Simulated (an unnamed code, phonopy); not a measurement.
# BeTe: free energy at 300 K against volume, fitted and tested on a withheld row

The database entry behind the starting cell differs from later determinations by our own check (an axis about 1.5 % short against later determinations), so it need not match the best structure at ambient conditions.

System: BeTe, 1 Be and 1 Te in the cell, space group F-43m. From the study “Grüneisen parameters and expansion of BeTe (F-43m)”.

Method: DFT LDA, scalar-relativistic, plane waves, PAW (unnamed code). Settings shared by all rows: cutoff 420 eV. The log warns that the k-mesh is coarse for the response calculation and asks for a check on a denser one.

Computed values, one withheld:

```csv
volume (Å³/atom),free energy at 300 K (meV/atom)
20.78,7.76
21.101,3.24
21.423,?
21.744,0.28
22.065,1.55
22.494,5.81
```

Fit the rows given and predict the free energy at 300 K at volume = 21.423 Å³/atom.

**Law.** Energy against volume follows the Birch–Murnaghan form, which is a polynomial in the Eulerian strain: second order (which fixes B′ at 4), a parabola in t = (V/21.744)^(−2/3) − 1. In symbols, E = c0 + c1 t + c2 t², with free energy at 300 K in meV/atom.

**Fit.** Least squares on 5 rows gives c0 = 0.2792, c1 = -40.5093 and c2 = 9258.82.

| volume (Å³/atom) | t | computed | fit | computed − fit |
| --- | --- | --- | --- | --- |
| 20.78 | 0.030693 | 7.76 | 7.758 | 0.002 |
| 21.101 | 0.020213 | 3.24 | 3.243 | -0.003 |
| 21.744 | 0 | 0.28 | 0.279 | 0.001 |
| 22.065 | -0.0097223 | 1.55 | 1.548 | 0.002 |
| 22.494 | -0.022354 | 5.81 | 5.811 | -0.001 |

The slope vanishes at t = 0.002188, so the minimum lies at V = 21.744 × (1 + t)^(−3/2) = 21.67 Å³/atom. There B = V d²E/dV² = (4/9)(1 + t)² (d²E/dt²) / V = 61.1 GPa.

**Prediction.** At volume = 21.423 Å³/atom, t = 0.0099645, so the law predicts 0.795 meV/atom. The computed value is 0.79 meV/atom, within one unit of its last digit of the prediction. The row lies between fitted rows, so this is an interpolation. The miss is of the size of the rounding of the printed values.

Wall times in the study that this comes from, which may hold more runs than are used here (unnamed code, LDA, BeTe, 2 atoms, cutoff 420 eV), all on 4 threads of Arm Neoverse V1, shared host:

| run | k-mesh | q-mesh | runs | wall time |
| --- | --- | --- | --- | --- |
| SCF | 6×6×6 | – | 1 | 0.46 s |
| cell relaxation | 8×8×8 | – | 2 | 1.4 to 2.4 s each |
| DFPT phonons | 8×8×8 | 4×4×4 | 6 | 75 to 84 s each |
| SCF | 8×8×8 | – | 5 | 0.6 to 0.63 s each |

[Logs are printed without paths, hosts, clocks, repeated set-up lines and the standing remarks that a program may print on its own settings, such as how far it seeks lower states.]

[Hosts, paths, dates, database ids (printed as entryN), source tags and the programs' standing remarks are cut or masked in the printed files.]

[A step with changed settings may run another functional than the one named; its input shows which.]
